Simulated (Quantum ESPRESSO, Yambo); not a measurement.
Related calculations, starting from AlAs (F-43m).

```xyz
2
Lattice="0.0000 2.8304 2.8304 2.8304 0.0000 2.8304 2.8304 2.8304 0.0000" Properties=species:S:1:pos:R:3 pbc="T T T"
Al    0.0000    0.0000    0.0000
As    1.4152    1.4152    1.4152
```

The cell and positions come from the Crystallography Open Database and are kept as given unless a step says otherwise.

G0W0 on PBE (4×4×4 mesh, Godby-Needs plasmon pole) with the screening cutoff raised and the other setting held. Program: Yambo 5.3.0.

| run | 1000 × cutoff^(−3/2) (eV^(−3/2)) | G0W0 gap (eV) |
| --- | --- | --- |
| 148 bands, screening to 353.7 eV | 0.1503 | 1.990 |
| 148 bands, screening to 285.7 eV | 0.2071 | 1.992 |
| 148 bands, screening to 88.4 eV | 1.203 | 1.894 |

**Question.** Fit the values against 1000 × cutoff^(−3/2) by a straight line and predict the withheld run, 148 bands, screening to 142.9 eV (1000 × cutoff^(−3/2) = 0.5854). How good is the prediction?

Least squares: the means are x = 0.5202 and y = 1.959 eV; Σ(x − x̄)(y − ȳ) = -0.06579 and Σ(x − x̄)² = 0.7013, so the slope is -0.09381.

G0W0: 2.008 −0.0938 x eV, with an r.m.s. residual of 0.003 eV. It predicts 1.953 eV; the run gave 1.987 eV, a miss of +0.034 eV, 35 % of the range of the series. The form is too simple for this series: the cheapest rung is not yet where the law holds.

With all rows in place the slope between neighbours lies between -0.1491 and +0.02252, so the series is no line and its intercept is not to be trusted.

Bands and cutoff are coupled, so one setting never gives the basis limit.

Limits: not at the basis limit; no spin-orbit coupling; coarse k mesh.

Wall times in the study that this comes from, which may hold more runs than are used here (PBE, AlAs, 2 atoms, cutoff 100 Ry), all on 4 MPI ranks of Arm Neoverse N1, shared host:

| program | run | k-mesh | bands | screening cutoff | frequencies | wall time |
| --- | --- | --- | --- | --- | --- | --- |
| Quantum ESPRESSO's pw.x | SCF | 6×6×6 | – | – | – | 13 s |
| Quantum ESPRESSO's pw.x | states at fixed density | 4×4×4 | 548 | – | – | 2.9 min |

Each time is that of one step. Some steps read the files of earlier runs, which need not all be listed here.

[Paths, hosts, dates, memory and timing lines, banners, echoed tables and standing remarks are left out of the program output.]

[Logs are printed without paths, hosts, clocks, repeated set-up lines and the standing remarks that a program may print on its own settings, such as how far it seeks lower states.]

[Runs of the session that timed out or met a known fault of the program may be left out.]

[Hosts, paths, dates, database ids (printed as entryN), source tags and the programs' standing remarks are cut or masked in the printed files.]

[This study's Quantum ESPRESSO runs used version 7.5.]
